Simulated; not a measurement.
Records of electronic-structure calculations. Some values are withheld and marked by numbers in brackets.

## MnF2: parallel and opposed starts

It takes space group Pbcn (No. 60, orthorhombic). Conventional cell: a = 4.938 Å, b = 5.807 Å, c = 5.362 Å, α = 90.00°, β = 90.00°, γ = 90.00°. Mn has 6 F at 2.08 to 2.17 Å nearest. F has 3 Mn at 2.08 to 2.17 Å nearest. Farther neighbours and most contacts between anions are not listed.

```xyz
12
Lattice="4.9378 0.0000 0.0000 0.0000 5.8070 0.0000 0.0000 0.0000 5.3618" Properties=species:S:1:pos:R:3 pbc="T T T"
Mn    2.4689    0.9944    4.0214
Mn    0.0000    1.9091    1.3405
Mn    2.4689    4.8126    1.3405
Mn    0.0000    3.8979    4.0214
F     3.6017    0.6083    0.4179
F     1.1329    2.2952    4.9440
F     3.8049    2.2952    3.0988
F     1.3360    0.6083    2.2631
F     3.6017    5.1987    3.0988
F     1.1329    3.5118    2.2631
F     3.8049    3.5118    0.4179
F     1.3360    5.1987    4.9440
```

```yaml
method: PBEsol with U = 4 eV on Mn d; plane-wave spin-polarised DFT, collinear, default PAW files, self-consistent single point (and 2 further levels or steps)
program: unnamed code
settings_of_one_run: cutoff 420 eV, 6×4×4 k-mesh, Fermi-Dirac occupations, smearing width 0.05 eV, start orbitals atoms, PAW set soft 2
cost: 9 runs, 11 min in all on 4 threads of Arm Neoverse V2, shared host (the runs of this entry)
notes: In doubt: warnings of the run leave room for a lower electronic state (in some of the runs), so energies may not be the lowest and differences between runs may mislead. The cell is a computed entry of a database, at its computed volume; whether it is the phase that this substance takes at low temperature was not checked, so the results belong to this structure alone. The couplings rank the orders otherwise than the self-consistent runs; why was not tested.
lowest_state_found: antiferromagnetic (initial antiferro +−+−)
largest_site_moment_in_that_state: [1]
net_moment_a_cell_in_that_state: 0 μB
next_state: antiferromagnetic, 7.92 meV a magnetic atom higher
```

Q: Give the missing entries.

[1] largest site moment in that state (MnF2): 4.19 μB. Of the runs that finished, the antiferromagnetic state from the start «antiferro +−+−» lies lowest, with moments up to 4.19 μB, 7.9 meV a magnetic atom below the next, another antiferromagnetic state.

[Logs and program files are shortened in this print: banners, set-up blocks, solver, clock and traceback lines can be left out without a mark of their own.]

[Logs are printed without paths, hosts, clocks, repeated set-up lines and the standing remarks that a program may print on its own settings, such as how far it seeks lower states.]

[Hosts, paths, dates, database ids (printed as entryN), source tags and the programs' standing remarks are cut or masked in the printed files.]

[Where a cell is said to come from a database of computed structures, the database is the Materials Project.]
